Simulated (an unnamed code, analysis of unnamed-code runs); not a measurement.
## YPO4 (I4_1/amd): H_i (4-fold void), q = 0

Aim: the structure, spin and electronic states of H_i (4-fold void) in YPO4 (I4_1/amd) with charge 0. The model is a cell of 48 host atoms with 1 H put in.

Calculated with the unnamed code; plane-wave PAW DFT, LDA; relaxation and single points of a defect supercell.

Most raw output is cut from this account.

## Step 1: The structure

The cell holds 49 atoms: 8 Y, 8 P, 32 O and 1 H. Cell: a = 9.052 Å, b = 9.052 Å, c = 9.634 Å, α = 57.9°, β = 57.9°, γ = 64.3°. It derives from YPO4 (space group I4_1/amd). Nearest the centre at fractional (0.839, 0.286, 0.911): H49 at 0.00 Å, O17 at 1.92 Å, O40 at 1.92 Å, O28 at 1.92 Å, O35 at 1.92 Å, Y8 at 2.29 Å, Y1 at 2.29 Å, O44 at 2.73 Å.

Coordinates:

```xyz
49
Lattice="0.0000 6.8120 5.9613 6.8120 0.0000 5.9613 6.8120 6.8120 0.0000" Properties=species:S:1:pos:R:3 pbc="T T T"
Y     0.0000    0.0000    0.0000
Y     3.4060    3.4060    2.9807
Y     6.8120    6.8120    5.9613
Y    10.2180   10.2180    8.9420
Y    10.2180    6.8120    4.4710
Y     6.8120    3.4060    7.4517
Y     3.4060    6.8120    4.4710
Y     6.8120   10.2180    7.4517
P     6.8120    3.4060    4.4710
P    10.2180    6.8120    7.4517
P     6.8120   10.2180    4.4710
P     3.4060    6.8120    7.4517
P     3.4060    3.4060    0.0000
P     6.8120    6.8120    2.9807
P     3.4060    3.4060    5.9613
P     6.8120    6.8120    8.9420
O     6.8120    5.6115    2.0204
O    10.2180    9.0175    5.0011
O     6.8120    5.6115    7.9817
O     3.4060    9.0175    5.0011
O    11.4185    6.8120    6.4914
O     1.2005    3.4060    3.5107
O     4.6065    6.8120    6.4914
O     8.0125   10.2180    9.4721
O     5.6115    3.4060    3.5107
O     9.0175    6.8120    6.4914
O    12.4235   10.2180    9.4721
O     2.2055    6.8120    6.4914
O    10.2180    4.6065    5.0011
O     6.8120    8.0125    2.0204
O     3.4060    4.6065    5.0011
O     6.8120    8.0125    7.9817
O     9.0175    3.4060    6.9216
O     5.6115    6.8120    3.9409
O     9.0175   10.2180    6.9216
O     5.6115    6.8120    9.9022
O     3.4060    1.2005    2.4506
O     6.8120    4.6065    5.4312
O    10.2180    8.0125    8.4119
O     6.8120   11.4185    5.4312
O     6.8120    2.2055    5.4312
O     3.4060    5.6115    2.4506
O     6.8120    9.0175    5.4312
O    10.2180   12.4235    8.4119
O     8.0125    6.8120    3.9409
O     4.6065    3.4060    6.9216
O     8.0125    6.8120    9.9022
O     4.6065   10.2180    6.9216
H     8.1507   11.9210    6.7065
```

Known beforehand: the electronic dielectric constant, (3.21, 3.21, 3.63), and the static one, (8.66, 8.66, 9.87), from a response run on this crystal (DFPT, PBEsol) at that run's own cell.

The cell's shortest repeat is 9.1 Å.

Spin is on, and the cell's moment is fixed at 1 μB.

## Step 2: Relaxation, LDA

Each atom starts 0.03 Å or so off its site in a random direction: a symmetric start keeps its symmetry, and would miss off-centre moves and Jahn–Teller distortions. Forces are taken at the zone centre alone. The electron count is odd, so at least one spin is unpaired; this run locks the moment at 1 μB.

The input, q0_M1.relax_smeared/input.yaml:

```yaml
crystal:
  lattice:
    - [0.0, 6.81200322, 5.96132021]
    - [6.81200322, 0.0, 5.96132021]
    - [6.81200322, 6.81200322, 0.0]
  atoms:
    - { symbol: "Y", position: [0.0, 0.0, 0.0] }
    - { symbol: "Y", position: [0.25, 0.25, 0.25] }
    - { symbol: "Y", position: [0.5, 0.5, 0.5] }
    - { symbol: "Y", position: [0.75, 0.75, 0.75] }
    - { symbol: "Y", position: [0.125, 0.625, 0.875] }
    - { symbol: "Y", position: [0.375, 0.875, 0.125] }
    - { symbol: "Y", position: [0.625, 0.125, 0.375] }
    - { symbol: "Y", position: [0.875, 0.375, 0.625] }
    - { symbol: P, position: [0.125, 0.625, 0.375] }
    - { symbol: P, position: [0.375, 0.875, 0.625] }
    - { symbol: P, position: [0.625, 0.125, 0.875] }
    - { symbol: P, position: [0.875, 0.375, 0.125] }
    - { symbol: P, position: [0.0, 0.0, 0.5] }
    - { symbol: P, position: [0.25, 0.25, 0.75] }
    - { symbol: P, position: [0.5, 0.5, 0.0] }
    - { symbol: P, position: [0.75, 0.75, 0.25] }
[... 28 atom lines left out ...]
    - { symbol: O, position: [0.24242596, 0.41865377, 0.75757404] }
    - { symbol: O, position: [0.49242596, 0.66865377, 0.00757404] }
    - { symbol: O, position: [0.74242596, 0.91865377, 0.25757404] }
    - { symbol: O, position: [0.99242596, 0.16865377, 0.50757404] }
  supercell: [1, 1, 1]
  defects:
    - { interstitial: { symbol: H, position: [0.839241, 0.285759, 0.910759] } }
basis:
  ecutwfc: 420
  xc_grid: 2
hamiltonian:
  xc: lda
kpoints:
  mp_grid: { grid: [1, 1, 1] }
magnetization:
  spin_polarized: true
  initial_magnetization: 1
  spin_locking: { lock_magnetization: hard }
scf:
  occupations: { method: fermi_dirac, width: 0.01 }
  max_iter: 80
output:
  forces: true
  charged_corrections: { epsilon: [3.21, 3.21, 3.63], static_epsilon: [8.66, 8.66, 9.87] }
relax:
  f_tol: 0.01
  max_steps: 80
  random_displacement: { amplitude: 0.03, seed: 2760 }
checkpoint:
  write: "../q0_M1.relax_smeared.run"
  compress: false
  write_wavefunctions: true
  write_every: 100000
```

On the command line:

```bash
> dft run input.yaml --threads 4 --pin off --max-ram 7536MiB --backend cpu --events-out ev --progress --plain --runs-dir out
```

Run time: 41 s. Hardware: 4 threads of Arm Neoverse V1, shared host; peak memory 1 GiB; 2.6 min of CPU time.

Step by step:

| step | energy less that of the first step (eV) | largest force component (eV/Å) |
| --- | --- | --- |
| 1 | 0.0000 | 2.7243 |
| 2 | -0.5875 | 1.5434 |
| 3 | -0.8612 | 0.2093 |
| 4 | -0.8683 | 0.0915 |
| 5 | -0.8712 | 0.0433 |
| 6 | -0.8719 | 0.0074 |
| 7 | -0.8719 | 0.0074 |

The atoms that moved most (Å, from the sites as typed, ahead of the random displacement, the mean shift of all atoms taken out):

| atom | dx | dy | dz | length |
| --- | --- | --- | --- | --- |
| H49 | 0.183 | 0.002 | -0.020 | 0.184 |
| O28 | 0.023 | 0.151 | 0.007 | 0.153 |
| O35 | 0.021 | -0.145 | -0.006 | 0.147 |
| O40 | -0.129 | -0.011 | -0.043 | 0.136 |
| O17 | -0.119 | 0.009 | 0.042 | 0.127 |
| O27 | -0.013 | -0.059 | -0.041 | 0.073 |
| O34 | -0.011 | 0.054 | 0.040 | 0.068 |
| O37 | 0.050 | 0.014 | 0.032 | 0.061 |

The largest force component ends at 0.0074 eV/Å, within the tolerance of 0.01 eV/Å. The energy fell by 0.87 eV, counted from the randomly displaced start.

Neighbours of H49 at the end:

| atom | distance (Å) |
| --- | --- |
| O28 | 1.991 |
| O35 | 1.993 |
| O40 | 2.163 |
| O17 | 2.177 |
| Y1 | 2.382 |
| Y8 | 2.400 |
| O31 | 2.538 |
| O44 | 2.563 |

## Step 3: Single point

This run also reports how far each state near the gap is spread, and the spin density at the nuclei.

The input, q0_M1.point/input.yaml:

```yaml
crystal:
  checkpoint: "../q0_M1.relax_smeared.run"
  host: checkpoint
basis:
  ecutwfc: 420
  xc_grid: 2
hamiltonian:
  xc: lda
kpoints:
  mp_grid: { grid: [1, 1, 1] }
magnetization:
  spin_polarized: true
  initial_magnetization: 1
  spin_locking: { lock_magnetization: hard }
scf:
  occupations: { method: fermi_dirac, width: 0.01 }
  max_iter: 80
output:
  forces: true
  eigenvalues: true
  charged_corrections:
    epsilon: [3.21, 3.21, 3.63]
    static_epsilon: [8.66, 8.66, 9.87]
    defect_position: [0.839241, 0.285759, 0.910759]
  eigenstates: { localisation: true }
  populations: true
  efg: {}
checkpoint:
  write: "../q0_M1.point.run"
  compress: false
  write_wavefunctions: false
  write_every: 100000
```

Elapsed: 16 s, on 4 threads; peak memory 1 GiB; 59 s of CPU time.

From eigenstates.tsv, first k-point; energies on the run's zero. The participation number counts the atoms that a state is spread over, of 49; bands count from 0.

| spin | band | energy (eV) | occupation | participation | largest share on | share |
| --- | --- | --- | --- | --- | --- | --- |
| down | 154 | 6.309 | 1.00 | 24.8 | O30 | 0.07 |
| down | 155 | 6.329 | 1.00 | 17.6 | O42 | 0.09 |
| down | 156 | 6.345 | 1.00 | 14.9 | O20 | 0.13 |
| down | 157 | 6.378 | 1.00 | 17.0 | O22 | 0.09 |
| down | 158 | 6.389 | 1.00 | 17.9 | O19 | 0.09 |
| down | 159 | 6.840 | 1.00 | 32.9 | O41 | 0.04 |
| down | 160 | 10.670 | 0.00 | 3.4 | H49 | 0.52 |
| down | 161 | 13.050 | 0.00 | 14.7 | Y8 | 0.14 |
| down | 162 | 13.072 | 0.00 | 8.7 | Y7 | 0.24 |
| down | 163 | 13.073 | 0.00 | 8.5 | Y4 | 0.24 |
| down | 164 | 13.137 | 0.00 | 35.8 | Y1 | 0.07 |
| up | 155 | 6.306 | 1.00 | 19.6 | O23 | 0.08 |
| up | 156 | 6.336 | 1.00 | 14.9 | O20 | 0.12 |
| up | 157 | 6.363 | 1.00 | 16.4 | O22 | 0.11 |
| up | 158 | 6.368 | 1.00 | 15.3 | O19 | 0.14 |
| up | 159 | 6.822 | 1.00 | 32.3 | O41 | 0.04 |
| up | 160 | 9.002 | 1.00 | 3.5 | H49 | 0.50 |
| up | 161 | 13.007 | 0.00 | 13.8 | Y8 | 0.15 |
| up | 162 | 13.068 | 0.00 | 13.1 | Y7 | 0.16 |
| up | 163 | 13.070 | 0.00 | 13.6 | Y4 | 0.16 |
| up | 164 | 13.125 | 0.00 | 34.9 | Y1 | 0.07 |
| up | 165 | 13.184 | 0.00 | 13.9 | Y3 | 0.17 |

Under LDA at the zone centre alone, the highest filled state is spin up, spread over 3 of 49 atoms, and the lowest empty one, 1.67 eV above it, is spin down, spread over 3 of 49 atoms.

Valence electrons by atom (Löwdin), nearest atoms first, with the excess over far atoms of the same element, which can also hold differences between inequivalent host sites (the log counts sites from 0):

| atom | distance from the centre (Å) | electrons | excess |
| --- | --- | --- | --- |
| H49 | 0.18 | 0.972 | - |
| O17 | 2.03 | 6.705 | -0.004 |
| O40 | 2.04 | 6.705 | -0.004 |
| O35 | 2.06 | 6.696 | -0.013 |
| O28 | 2.06 | 6.695 | -0.013 |
| Y1 | 2.28 | 9.895 | 0.036 |
| Y8 | 2.28 | 9.892 | 0.033 |
| O44 | 2.68 | 6.716 | 0.008 |

The largest moments in the atoms' spheres: H49 0.52, O28 0.06, O35 0.06, O40 0.04, O17 0.04, Y1 0.01 μB.

Isotropic hyperfine couplings from the contact spin densities (Fermi contact term with core polarisation, no dipolar part), the largest:

| atom | isotope | distance from the centre (Å) | contact spin density (e/Å³) | A (MHz) |
| --- | --- | --- | --- | --- |
| H49 | 1H | 0.18 | 1.77 | 1172.3 |
| O28 | 17O | 2.06 | 0.578 | -51.9 |
| O35 | 17O | 2.06 | 0.569 | -51.2 |
| O40 | 17O | 2.04 | 0.491 | -44.1 |
| O17 | 17O | 2.03 | 0.473 | -42.5 |
| P14 | 31P | 3.15 | 0.0312 | 8.4 |
| P11 | 31P | 3.16 | 0.0288 | 7.7 |
| P15 | 31P | 2.82 | -0.0260 | -7.0 |
| P12 | 31P | 2.82 | -0.0259 | -7.0 |
| O37 | 17O | 4.00 | 0.0443 | -4.0 |

## Step 4: A run that was set up wrongly

The same state is set up once more, with less care.

The input, q0_M1.try0/input.yaml:

```yaml
crystal:
  lattice:
    - [0.0, 6.81200322, 5.96132021]
    - [6.81200322, 0.0, 5.96132021]
    - [6.81200322, 6.81200322, 0.0]
  atoms:
    - { symbol: "Y", position: [-0.00033102, 0.00140998, -0.0022254] }
    - { symbol: "Y", position: [0.25095521, 0.24890588, 0.25038583] }
    - { symbol: "Y", position: [0.50039463, 0.50112896, 0.49973775] }
    - { symbol: "Y", position: [0.74918066, 0.7493441, 0.74984612] }
    - { symbol: "Y", position: [0.12428536, 0.62529302, 0.87425728] }
    - { symbol: "Y", position: [0.3732042, 0.87456214, 0.12613447] }
    - { symbol: "Y", position: [0.62616909, 0.12464653, 0.37475183] }
    - { symbol: "Y", position: [0.87566521, 0.37258787, 0.62634652] }
    - { symbol: P, position: [0.1245031, 0.62407672, 0.37553381] }
    - { symbol: P, position: [0.37500852, 0.87531932, 0.62487507] }
    - { symbol: P, position: [0.62429377, 0.12218405, 0.87239469] }
    - { symbol: P, position: [0.87702592, 0.37390873, 0.12872576] }
    - { symbol: P, position: [-0.00052768, -0.0003886, 0.50047869] }
    - { symbol: P, position: [0.25516017, 0.24757674, 0.74753641] }
    - { symbol: P, position: [0.49513606, 0.50332308, -0.00087042] }
    - { symbol: P, position: [0.75031218, 0.75047848, 0.24923692] }
[... 29 atom lines left out ...]
    - { symbol: O, position: [0.491138, 0.66894999, 0.0084857] }
    - { symbol: O, position: [0.74229796, 0.92043518, 0.25515667] }
    - { symbol: O, position: [0.99247274, 0.16887803, 0.50630932] }
    - { symbol: H, position: [0.82422586, 0.29707437, 0.92590651] }
  host:
    repeats: [1, 1, 1]
    atoms:
      - { symbol: "Y", position: [0.0, 0.0, 0.0] }
      - { symbol: "Y", position: [0.25, 0.25, 0.25] }
      # ... 46 more atoms of the perfect host
basis:
  ecutwfc: 420
  xc_grid: 2
  ecutrho_ratio: 1
hamiltonian:
  xc: lda
kpoints:
  mp_grid: { grid: [1, 1, 1] }
magnetization:
  spin_polarized: true
  initial_magnetization: 1
  spin_locking: { lock_magnetization: hard }
scf:
  occupations: { method: fermi_dirac, width: 0.01 }
  max_iter: 60
output:
  forces: true
  eigenvalues: true
  charged_corrections:
    epsilon: [3.21, 3.21, 3.63]
    static_epsilon: [8.66, 8.66, 9.87]
    defect_position: [0.839241, 0.285759, 0.910759]
```

The job ended after 15 s (4 threads; peak memory 0.8 GiB; 56 s of CPU time).

The run finished. A setting was moved off its sound value on purpose, so it serves as a test and not as the result.

The fault put into the input: a density cutoff under four times the waves'.

What was changed: basis.ecutrho_ratio = 1.

Its energy stands 5.270 eV below that of the sound run.

## Step 5: What came out

| Item | Value |
| --- | --- |
| charge | 0 |
| total moment | 1.00 μB, locked in the input |
| energy gained in the first finished relaxation of this state as set up | 0.87 eV, from the start as set up |
| largest displacement from the places given at the start | 0.18 Å |
| neighbours of H49 | O 1.99, O 1.99, O 2.16, O 2.18, Y 2.38, Y 2.40 Å |
| highest filled state at the first k-point | spin up, spread over 3 of 49 atoms |
| lowest empty state at the first k-point | 1.67 eV above it, spin down, spread over 3 of 49 atoms |
| largest moment in an atom's sphere | 0.52 μB on H49 |
| largest contact hyperfine coupling | 1172 MHz (1H, H49) |

**Reading.** At charge 0 the cell relaxes by 0.87 eV from its start (a figure that depends in part on that start) in its first finished relaxation; after the last one (LDA) atoms stand up to 0.18 Å from the places given at the start; at the first k-point the highest filled state is spread over 3 of 49 atoms and the lowest empty one lies 1.67 eV above it. The energy fell by 0.872 eV from the randomly displaced start; against the sites as typed, H49 ends farthest off, by 0.18 Å, once the mean shift is taken out. Keep in mind: sampling at the zone centre alone can move energies of charged and open-shell states by tenths of an eV or more in cells of this size; LDA makes the gap too small and tends to spread out bound carriers.

[Logs are printed without paths, hosts, clocks, repeated set-up lines and the standing remarks that a program may print on its own settings, such as how far it seeks lower states.]

[Hosts, paths, dates, database ids (printed as entryN), source tags and the programs' standing remarks are cut or masked in the printed files.]

[A defect's name tells the site on which it was built; relaxed atoms can leave that site.]

[For some hosts the program warned that the k-mesh of the response run may be too coarse for force constants and the static dielectric constant; such warnings are not shown here.]
